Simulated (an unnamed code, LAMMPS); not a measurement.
**Site preference of a vacancy of O in glassy 44SiO2-56MgO (mol %) (83 atoms)**

At which site of glassy 44SiO2-56MgO (mol %) (83 atoms) does a vacancy of O cost least, and what about the site decides it?

Program: the unnamed code. Level of theory: Kohn-Sham DFT, revPBE, PAW (set soft_1), plane waves. Results are calculated unless marked as measured.

## 1. The starting structure

The cell holds 83 atoms: 15 Si, 19 Mg and 49 O. Its edges and angles: a = 10.102 Å, b = 10.102 Å, c = 10.102 Å, α = 90.0°, β = 90.0°, γ = 90.0°. 83 atoms (15 Si, 19 Mg, 49 O) placed at random at 2.56 g/cm³, melted at 4000 K for 10 ps at fixed volume with the Morse and Coulomb pair potential with partial charges (Pedone, Malavasi, Menziani, Cormack and Segre, J. Phys. Chem. B 110, 11780 (2006)). Quenched from 4000 K to 300 K at 30 K/ps and fixed volume, held 10 ps at zero pressure.

What the set-up can't give: The quench rate of 30 K/ps is orders of magnitude faster than experiment, which tends to freeze in extra defects. The starting topology of bonds comes from the classical model, and needn't be the one that DFT or experiment would give. Sampling is at Γ alone, for a cell whose shortest periodic width is 10 Å.

## 2. Single point at the start

A single point comes first, to see the forces before anything moves.

File input.yaml:

```yaml
crystal:
  lattice:
    - [10.10244, 0.0, 0.0]
    - [0.0, 10.10244, 0.0]
    - [0.0, 0.0, 10.10244]
  atoms:
    - { symbol: Si, position: [0.92139, 0.44633, 0.14824] }
    - { symbol: Si, position: [0.45311, 0.22122, 0.8992] }
    - { symbol: Si, position: [0.98222, 0.03078, 0.67806] }
    - { symbol: Si, position: [0.63689, 0.81238, 0.10604] }
    - { symbol: Si, position: [0.22928, 0.91396, 0.25867] }
    - { symbol: Si, position: [0.06186, 0.7666, 0.50785] }
    - { symbol: Si, position: [0.00426, 0.33468, 0.86792] }
    - { symbol: Si, position: [0.6763, 0.84172, 0.67666] }
    - { symbol: Si, position: [0.56751, 0.55936, 0.7165] }
    - { symbol: Si, position: [0.47845, 0.17878, 0.58626] }
    - { symbol: Si, position: [0.53811, 0.60647, 0.30936] }
    - { symbol: Si, position: [0.93324, 0.74002, 0.14875] }
    - { symbol: Si, position: [0.71825, 0.10624, 0.19205] }
    - { symbol: Si, position: [0.2589, 0.28444, 0.38811] }
    - { symbol: Si, position: [0.19975, 0.74369, 0.00963] }
    - { symbol: Mg, position: [0.46141, 0.59864, 0.99539] }
    - { symbol: Mg, position: [0.1897, 0.06089, 0.90533] }
    - { symbol: Mg, position: [0.30177, 0.43985, 0.11693] }
    - { symbol: Mg, position: [0.79082, 0.31592, 0.63724] }
    - { symbol: Mg, position: [0.05597, 0.48976, 0.56065] }
    - { symbol: Mg, position: [0.75743, 0.09006, 0.88686] }
    - { symbol: Mg, position: [0.27665, 0.46234, 0.79776] }
    - { symbol: Mg, position: [0.31636, 0.58809, 0.53286] }
    - { symbol: Mg, position: [0.95736, 0.21996, 0.41322] }
    - { symbol: Mg, position: [0.79176, 0.55692, 0.47944] }
    - { symbol: Mg, position: [0.22438, 0.01321, 0.53314] }
    - { symbol: Mg, position: [0.64715, 0.31061, 0.37877] }
    - { symbol: Mg, position: [0.71708, 0.38846, 0.95071] }
    - { symbol: Mg, position: [0.02057, 0.16126, 0.12593] }
    - { symbol: Mg, position: [0.89946, 0.79594, 0.86849] }
    - { symbol: Mg, position: [0.4324, 0.90839, 0.8698] }
    - { symbol: Mg, position: [0.83133, 0.91736, 0.42082] }
    - { symbol: Mg, position: [0.4787, 0.87976, 0.44399] }
    - { symbol: Mg, position: [0.4167, 0.1416, 0.1681] }
    - { symbol: O, position: [0.41979, 0.50864, 0.67892] }
    - { symbol: O, position: [0.95388, 0.59381, 0.18804] }
    - { symbol: O, position: [0.99727, 0.33017, 0.22718] }
    - { symbol: O, position: [0.3911, 0.09427, 0.96245] }
    - { symbol: O, position: [0.91251, 0.14468, 0.60593] }
    - { symbol: O, position: [0.44931, 0.54278, 0.19427] }
    - { symbol: O, position: [0.63058, 0.95378, 0.78706] }
    - { symbol: O, position: [0.92233, 0.83237, 0.26589] }
    - { symbol: O, position: [0.24221, 0.79077, 0.15716] }
    - { symbol: O, position: [0.60416, 0.21534, 0.93426] }
    - { symbol: O, position: [0.0842, 0.21681, 0.92734] }
    - { symbol: O, position: [0.22027, 0.43291, 0.44246] }
    - { symbol: O, position: [0.67688, 0.87532, 0.52752] }
    - { symbol: O, position: [0.52117, 0.78124, 0.0149] }
    - { symbol: O, position: [0.13505, 0.04406, 0.71112] }
    - { symbol: O, position: [0.61817, 0.22236, 0.56147] }
    - { symbol: O, position: [0.29976, 0.27362, 0.23295] }
    - { symbol: O, position: [0.44488, 0.68949, 0.40712] }
    - { symbol: O, position: [0.04413, 0.76623, 0.02044] }
    - { symbol: O, position: [0.79769, 0.76936, 0.04503] }
    - { symbol: O, position: [0.5487, 0.7272, 0.6954] }
    - { symbol: O, position: [0.65209, 0.96341, 0.14957] }
    - { symbol: O, position: [0.13874, 0.0138, 0.18162] }
    - { symbol: O, position: [0.25997, 0.6002, 0.96706] }
    - { symbol: O, position: [0.90979, 0.98363, 0.80561] }
    - { symbol: O, position: [0.58738, 0.52377, 0.86526] }
    - { symbol: O, position: [0.43053, 0.21368, 0.73524] }
    - { symbol: O, position: [0.6841, 0.49986, 0.63935] }
    - { symbol: O, position: [0.1548, 0.16544, 0.43036] }
    - { symbol: O, position: [0.24891, 0.84977, 0.90376] }
    - { symbol: O, position: [0.36745, 0.97768, 0.29922] }
    - { symbol: O, position: [0.79617, 0.74865, 0.72595] }
    - { symbol: O, position: [0.42029, 0.01852, 0.57015] }
    - { symbol: O, position: [0.63636, 0.71987, 0.23194] }
    - { symbol: O, position: [0.63599, 0.51077, 0.37908] }
    - { symbol: O, position: [0.98747, 0.91056, 0.55537] }
    - { symbol: O, position: [0.59899, 0.19967, 0.22021] }
    - { symbol: O, position: [0.95929, 0.66244, 0.47497] }
    - { symbol: O, position: [0.0887, 0.40101, 0.75323] }
    - { symbol: O, position: [0.7981, 0.10612, 0.32812] }
    - { symbol: O, position: [0.85607, 0.30482, 0.82659] }
    - { symbol: O, position: [0.16862, 0.84926, 0.40339] }
    - { symbol: O, position: [0.3934, 0.24634, 0.47212] }
    - { symbol: O, position: [0.16382, 0.68904, 0.60078] }
    - { symbol: O, position: [0.98506, 0.43389, 0.99193] }
    - { symbol: O, position: [0.37402, 0.3512, 0.95436] }
    - { symbol: O, position: [0.82872, 0.11792, 0.06988] }
    - { symbol: O, position: [0.77456, 0.42564, 0.127] }
    - { symbol: O, position: [0.90248, 0.39149, 0.49001] }
kpoints:
  mp_grid: { grid: [1, 1, 1] }
hamiltonian:
  xc: revpbe
  pseudopotentials: { kind: paw, paw: { folder: soft_1 } }
scf:
  occupations: { method: fermi_dirac, width: 0.025 }
output:
  forces: true
```

Started as:

```console
$ dft run input.yaml --threads 4 --pin off --max-ram 8192MiB --backend cpu --events-out ev --progress --plain --runs-dir out
```

Numbers of over 12 decimals in the logs are rounded to 6 here.

The program printed:

```text
[...]
Pseudopotentials: kind: paw
Pseudopotential: Si, paw, valence charge 4, recommended cutoff 420 eV (normal), soft_1/Si.paw
Pseudopotential: Mg, paw, valence charge 10, recommended cutoff 420 eV (normal), soft_1/Mg.paw
Pseudopotential: O, paw, valence charge 6, recommended cutoff 420 eV (normal), soft_1/O.paw
[... 5 lines on functional and potentials left out ...]
Crystal: 83 atoms, lattice volume = 1031.048 Å³
Basis set: ecut = 420 eV, 20005 PW (Γ), exchange–correlation on 144×144×144 points (8 copies of the dense FFT grid, shifted against one another)
Bands: 355, of which v1, the nominal top of the filled ones, is band 272 counted from 1 (271 counted from 0)
Symmetry: 1 space group operations
Space group: P1 (ITA 1), of the structure as read, at distance tolerance 1.0e-4 Å
k-points: 1
[... 10 lines on functional and potentials left out ...]
Initial density: superposition of atomic densities (chi_scale 0.1, normalization cell, long waves kept (reshape's long-wave potential 0.74 eV rms))
Initial wavefunctions: pseudopotential atomic-orbital guess
[...]
SCF iter   1: F=—  HF=-74148.708692 eV  |F-HF|=—  |Δ(HF+E_count)|=         —  Δρ=1.02e-1  dr2=1.11e2  ethr=3.10e-3  ⟨swp⟩=6.0  Hψ=1475  notcnv=0  defer=18
preconditioner: auto → Resta (q_TF=auto, 2.453 Å⁻¹)  ε∞=3.1  [insulator: Δε(μ)=2.450 eV  Ē_g=15.866 eV  σ=0.025 eV  W_gap=1.00  n_scr=250 (ndim 8)  ℏωp=22.9 eV  f_vac=0.019  D(μ)=0.00/eV (n_scr^D=0)  ε∞_Penn≈3.1]
SCF iter   2: F=—  HF=-74122.626885 eV  |F-HF|=—  |Δ(HF+E_count)|=    2.61e1  Δρ=4.47e-2  dr2=1.74e1  ethr=3.10e-3  ⟨swp⟩=3.0  Hψ=669  notcnv=0  defer=79
SCF iter   3: F=—  HF=-74120.515093 eV  |F-HF|=—  |Δ(HF+E_count)|=    2.11e0  Δρ=1.75e-2  dr2=4.11e0  ethr=3.10e-3  ⟨swp⟩=3.0  Hψ=620  notcnv=0  defer=39
automatic band count: iteration 3 solves 315 bands in place of 355: the levels show a gap, and the empty bands left out lie too high to hold charge; the band table lists the bands solved (type scf.n_extra_bands for more)
SCF iter   4: F=—  HF=-74120.463133 eV  |F-HF|=—  |Δ(HF+E_count)|=   5.20e-2  Δρ=4.43e-3  dr2=2.17e-1  ethr=7.56e-4  ⟨swp⟩=4.0  Hψ=443  notcnv=0  defer=39
SCF iter   5: F=—  HF=-74120.604911 eV  |F-HF|=—  |Δ(HF+E_count)|=   1.42e-1  Δρ=2.64e-3  dr2=6.02e-2  ethr=3.99e-5  ⟨swp⟩=5.0  Hψ=579  notcnv=0  defer=36
[...]
SCF iter  11: F=—  HF=-74120.648111 eV  |F-HF|=—  |Δ(HF+E_count)|=   2.76e-6  Δρ=8.93e-6  dr2=7.77e-7  ethr=1.34e-9  ⟨swp⟩=2.0  Hψ=475  notcnv=0  defer=36
SCF iter  12: F=-74120.648113 eV  HF=-74120.648112 eV  |F-HF|=1.05e-7  |Δ(HF+E_count)|=   1.41e-6  Δρ=2.82e-6  dr2=8.07e-8  ethr=1.84e-11  ⟨swp⟩=3.0  Hψ=1312  notcnv=0
SCF 1 converged in 12 iterations: F = -74120.648113 eV  dr2 = 8.07e-8
[...]
SCF converged after 12 iterations
Free energy (F): -74120.648113 eV
Harris-Foulkes:  -74120.648112 eV  (|F-HF|=1.05e-7)
Internal energy: -74120.648113 eV  (E = F + TS)
E sigma→0 (E₀):  -74120.648113 eV
Fermi energy:    6.502972 eV
--- Per-component energies (eV) ---
[...]
Σ components = -74120.648113   (vs F -74120.648113, Δ=0.00e0)
--- Forces (eV/Å), atoms counted from 1 ---
  atom   1  Si     2.80562772    -2.21259902    -1.98463792
  atom   2  Si     0.54389369     2.49461057    -3.14132732
  atom   3  Si     1.31467173    -1.45897928    -0.59031003
  atom   4  Si     4.76799150     0.05271969     0.70685443
[...]
atom  83  O     -1.18942862     0.10248364     0.34721900
  max |Σ_I F_I| component: 1.62e-4 eV/Å
```

The job ended after 7.4 s (4 threads of Intel Xeon Platinum 8375C at 2.90GHz (Ice Lake), shared host; peak memory 1.3 GiB; 27 s of CPU time).

The column dr2 measures how far the density is from self-consistency, as an energy; F and HF (Harris–Foulkes) agree once it is small.

The r.m.s. force at the start is 1.6 eV/Å.

## 3. Relaxation

The atoms are relaxed in the fixed cell, aiming at the force tolerance of the input.

File input.yaml:

```yaml
crystal:
  lattice:
    - [10.10244, 0.0, 0.0]
    - [0.0, 10.10244, 0.0]
    - [0.0, 0.0, 10.10244]
  atoms:
    [... the 83 atom lines of step 2 ...]
kpoints:
  mp_grid: { grid: [1, 1, 1] }
hamiltonian:
  xc: revpbe
  pseudopotentials: { kind: paw, paw: { folder: soft_1 } }
scf:
  occupations: { method: fermi_dirac, width: 0.025 }
output:
  forces: true
relax:
  f_tol: 0.05
  max_steps: 120
```

The program printed:

```text
[...]
Crystal: 83 atoms, lattice volume = 1031.048 Å³
Basis set: ecut = 420 eV, 20005 PW (Γ), exchange–correlation on 144×144×144 points (8 copies of the dense FFT grid, shifted against one another)
Bands: 355, of which v1, the nominal top of the filled ones, is band 272 counted from 1 (271 counted from 0)
Symmetry: 1 space group operations
[...]
k-points: 1
[...]
SCF iter   1: F=—  HF=-74148.708693 eV  |F-HF|=—  |Δ(HF+E_count)|=         —  Δρ=1.02e-1  dr2=1.11e2  ethr=3.10e-3  ⟨swp⟩=6.0  Hψ=1475  notcnv=0  defer=18
[...]
SCF iter  10: F=-74120.648109 eV  HF=-74120.648108 eV  |F-HF|=1.10e-6  |Δ(HF+E_count)|=   4.20e-5  Δρ=2.71e-5  dr2=6.07e-6  ethr=2.76e-9  ⟨swp⟩=4.0  Hψ=892  notcnv=0
SCF 1 converged in 10 iterations: F = -74120.648109 eV  dr2 = 6.07e-6
[...]
relax step   1: F+E_penalty+E_count = -74120.64810870 eV  Δ(F+E_penalty+E_count) = +0.000e0 eV  max|allowed force component| = 5.979e0 eV/Å  Δτ_max = 0.0000 Å  (10 SCF iters, dr2 threshold 6.25e-5 eV, accepted)
[...]
relax step   2: F+E_penalty+E_count = -74125.37691615 eV  Δ(F+E_penalty+E_count) = -4.729e0 eV  max|allowed force component| = 3.094e0 eV/Å  Δτ_max = 0.1545 Å  (6 SCF iters, dr2 threshold 1.00e-4 eV, accepted)
[...]
relax step   3: F+E_penalty+E_count = -74127.86413078 eV  Δ(F+E_penalty+E_count) = -2.487e0 eV  max|allowed force component| = 1.043e0 eV/Å  Δτ_max = 0.2000 Å  (6 SCF iters, dr2 threshold 1.00e-4 eV, accepted)
relax step   4: F+E_penalty+E_count = -74128.27349195 eV  Δ(F+E_penalty+E_count) = -4.094e-1 eV  max|allowed force component| = 3.736e-1 eV/Å  Δτ_max = 0.2000 Å  (6 SCF iters, dr2 threshold 1.00e-4 eV, accepted)
relax step   5: F+E_penalty+E_count = -74128.39358832 eV  Δ(F+E_penalty+E_count) = -1.201e-1 eV  max|allowed force component| = 2.279e-1 eV/Å  Δτ_max = 0.2000 Å  (7 SCF iters, dr2 threshold 1.59e-5 eV, accepted)
relax step   6: F+E_penalty+E_count = -74128.44865390 eV  Δ(F+E_penalty+E_count) = -5.507e-2 eV  max|allowed force component| = 1.605e-1 eV/Å  Δτ_max = 0.2000 Å  (7 SCF iters, dr2 threshold 6.66e-6 eV, accepted)
relax step   7: F+E_penalty+E_count = -74128.47125797 eV  Δ(F+E_penalty+E_count) = -2.260e-2 eV  max|allowed force component| = 9.442e-2 eV/Å  Δτ_max = 0.2000 Å  (7 SCF iters, dr2 threshold 9.58e-6 eV, accepted)
relax step   8: F+E_penalty+E_count = -74128.47708898 eV  Δ(F+E_penalty+E_count) = -5.831e-3 eV  max|allowed force component| = 1.870e-2 eV/Å  Δτ_max = 0.0386 Å  (6 SCF iters, dr2 threshold 3.09e-6 eV, accepted)
[...]
relax step   9: F+E_penalty+E_count = -74128.47708960 eV  Δ(F+E_penalty+E_count) = -6.190e-7 eV  max|allowed force component| = 1.876e-2 eV/Å  Δτ_max = 0.0000 Å  (4 SCF iters, accepted)
SCF converged after 4 iterations
Free energy (F): -74128.477090 eV
[...]
Internal energy: -74128.477090 eV  (E = F + TS)
E sigma→0 (E₀):  -74128.477090 eV
Fermi energy:    6.396490 eV
[...]
--- Forces (eV/Å), atoms counted from 1 ---
  atom   1  Si    -0.01474750     0.00400725     0.00247812
  atom   2  Si     0.00176798    -0.00981753     0.00552804
  atom   3  Si    -0.00833206     0.00135744    -0.00049638
  atom   4  Si    -0.01601335     0.00811623    -0.01460297
  atom   5  Si     0.00870146    -0.00120503    -0.00150642
  atom   6  Si    -0.00024907    -0.00132628     0.00042853
  atom   7  Si    -0.00978837    -0.01095213     0.00273296
  atom   8  Si    -0.00148284     0.00915526    -0.00406039
  atom   9  Si     0.00413384     0.00051437     0.00140072
  atom  10  Si     0.01161982    -0.00685454     0.01326888
  atom  11  Si     0.01115219     0.00406341    -0.01155052
  atom  12  Si     0.00204711     0.00192202    -0.00979332
  atom  13  Si     0.00239877     0.01875901    -0.00464826
  atom  14  Si     0.00849329    -0.00676207    -0.00633328
[...]
atom  82  O      0.00934877    -0.00110979     0.00284386
  atom  83  O      0.00293481    -0.00177678    -0.00213645
  max |Σ_I F_I| component: 1.15e-4 eV/Å
--- Relaxed structure (9 steps of the walk, 9 accepted, 0 SCFs on fresh bases) ---
  F+E_penalty+E_count = -74128.47708960 eV   max|allowed force component| = 1.876e-2 eV/Å
  atoms:
    - { symbol: Si, position: [0.926511, 0.437398, 0.136151] }
    - { symbol: Si, position: [0.447167, 0.225806, 0.885121] }
    - { symbol: Si, position: [0.988610, 0.026104, 0.676059] }
    - { symbol: Si, position: [0.659402, 0.807698, 0.129114] }
[...]
- { symbol: O, position: [0.893402, 0.397145, 0.506738] }
```

Wall time 40 s (4 threads); peak memory 1.3 GiB.

The relaxation converged after 9 steps, 7.83 eV below its start, with a largest force component of 0.019 eV/Å.

## 4. Single point at the relaxed geometry

The electronic structure is read at the final geometry, in a run of its own.

File input.yaml:

```yaml
crystal:
  lattice:
    - [10.10244, 0.0, 0.0]
    - [0.0, 10.10244, 0.0]
    - [0.0, 0.0, 10.10244]
  atoms:
    - { symbol: Si, position: [0.92651, 0.4374, 0.13615] }
    - { symbol: Si, position: [0.44717, 0.22581, 0.88512] }
    - { symbol: Si, position: [0.98861, 0.0261, 0.67606] }
    - { symbol: Si, position: [0.6594, 0.8077, 0.12911] }
    - { symbol: Si, position: [0.22272, 0.90781, 0.24904] }
    - { symbol: Si, position: [0.06246, 0.76904, 0.50332] }
    [... 71 atom lines left out ...]
    - { symbol: O, position: [0.16522, 0.68497, 0.59517] }
    - { symbol: O, position: [0.01506, 0.44362, 0.99427] }
    - { symbol: O, position: [0.36212, 0.34908, 0.94716] }
    - { symbol: O, position: [0.81055, 0.10252, 0.06714] }
    - { symbol: O, position: [0.77184, 0.42427, 0.10792] }
    - { symbol: O, position: [0.8934, 0.39714, 0.50674] }
kpoints:
  mp_grid: { grid: [1, 1, 1] }
hamiltonian:
  xc: revpbe
  pseudopotentials: { kind: paw, paw: { folder: soft_1 } }
scf:
  occupations: { method: fermi_dirac, width: 0.025 }
output:
  forces: true
  stress: true
  populations: true
  dos:
    method: { smearing: { sigma: 0.15 } }
    de: 0.1
    projected: { site_lists: { Mg: [Mg], O: [O], Si: [Si] } }
  eigenvalues: true
  write_density: true
  write_potential: true
  volumetric_format: npy
  elf: true
```

The program printed:

```text
[...]
Crystal: 83 atoms, lattice volume = 1031.048 Å³
Basis set: ecut = 420 eV, 20005 PW (Γ), exchange–correlation on 144×144×144 points (8 copies of the dense FFT grid, shifted against one another)
Bands: 355, of which v1, the nominal top of the filled ones, is band 272 counted from 1 (271 counted from 0)
Symmetry: 1 space group operations
[...]
k-points: 1
[...]
SCF iter   1: F=—  HF=-74155.993925 eV  |F-HF|=—  |Δ(HF+E_count)|=         —  Δρ=9.79e-2  dr2=1.09e2  ethr=3.10e-3  ⟨swp⟩=6.0  Hψ=1472  notcnv=0  defer=13
[...]
SCF iter  12: F=-74128.477089 eV  HF=-74128.477089 eV  |F-HF|=1.22e-7  |Δ(HF+E_count)|=   9.99e-7  Δρ=2.31e-6  dr2=6.28e-8  ethr=1.84e-11  ⟨swp⟩=22.0  Hψ=3306  notcnv=0
SCF 1 converged in 12 iterations: F = -74128.477089 eV  dr2 = 6.28e-8
[...]
SCF converged after 12 iterations
Free energy (F): -74128.477089 eV
[...]
Internal energy: -74128.477089 eV  (E = F + TS)
E sigma→0 (E₀):  -74128.477089 eV
Fermi energy:    6.396521 eV
[...]
--- Forces (eV/Å), atoms counted from 1 ---
  atom   1  Si    -0.01469783     0.00352033     0.00381919
  atom   2  Si     0.00011038    -0.01207183     0.00636475
  atom   3  Si    -0.00885134     0.00279178    -0.00107028
  atom   4  Si    -0.01442071     0.00810371    -0.01260158
  atom   5  Si     0.00841887     0.00088151    -0.00244777
  atom   6  Si    -0.00052184     0.00131819     0.00026916
  atom   7  Si    -0.00715243    -0.01182046     0.00330360
  atom   8  Si    -0.00146280     0.00937012    -0.00285563
  atom   9  Si     0.00327819     0.00093557     0.00122647
  atom  10  Si     0.01275855    -0.00414817     0.01491609
  atom  11  Si     0.01402297     0.00343059    -0.00914247
  atom  12  Si     0.00314694     0.00252172    -0.00750733
  atom  13  Si     0.00486316     0.01661749    -0.00772070
  atom  14  Si     0.00645336    -0.00641908    -0.00647960
[...]
atom  82  O      0.01023654    -0.00069875     0.00240670
  atom  83  O      0.00278620    -0.00137296    -0.00209156
  max |Σ_I F_I| component: 1.85e-4 eV/Å
--- Stress (GPa, compression-positive) ---
        1.013496       1.394361       0.182541
        1.394360       1.819261       0.075169
        0.182539       0.075172       0.967049
  P = ⅓ Tr σ = 1.2666 GPa (12.666 kbar)
--- Band table (eV) ---
[...]
--- Löwdin populations: 83 sites ---
  site symbol       q [e]
     0     Si      2.4453
     1     Si      2.4598
     2     Si      2.4884
[...]
82      O      7.4288
  spilling = 0.009872 (of n_electrons = 544.000000)
```

The job ended after 12 s (4 threads; peak memory 1.4 GiB; 42 s of CPU time).

Numbers from this run:

* free energy: -74128.4771 eV
* free energy per atom: -893.1142 eV/atom
* SCF cycles: 12
* pressure: 1.267 GPa
* r.m.s. force component: 0.00523 eV/Å
* longest force: 0.02106 eV/Å
* Fermi energy: 6.397 eV
* gap (highest filled to lowest empty level): 3.695 eV
* spilling of the projection: 0.009872

(Continued in part 2 of 3.)

[Logs are printed without paths, hosts, clocks, repeated set-up lines and the standing remarks that a program may print on its own settings, such as how far it seeks lower states.]

[Hosts, paths, dates, database ids (printed as entryN), source tags and the programs' standing remarks are cut or masked in the printed files.]
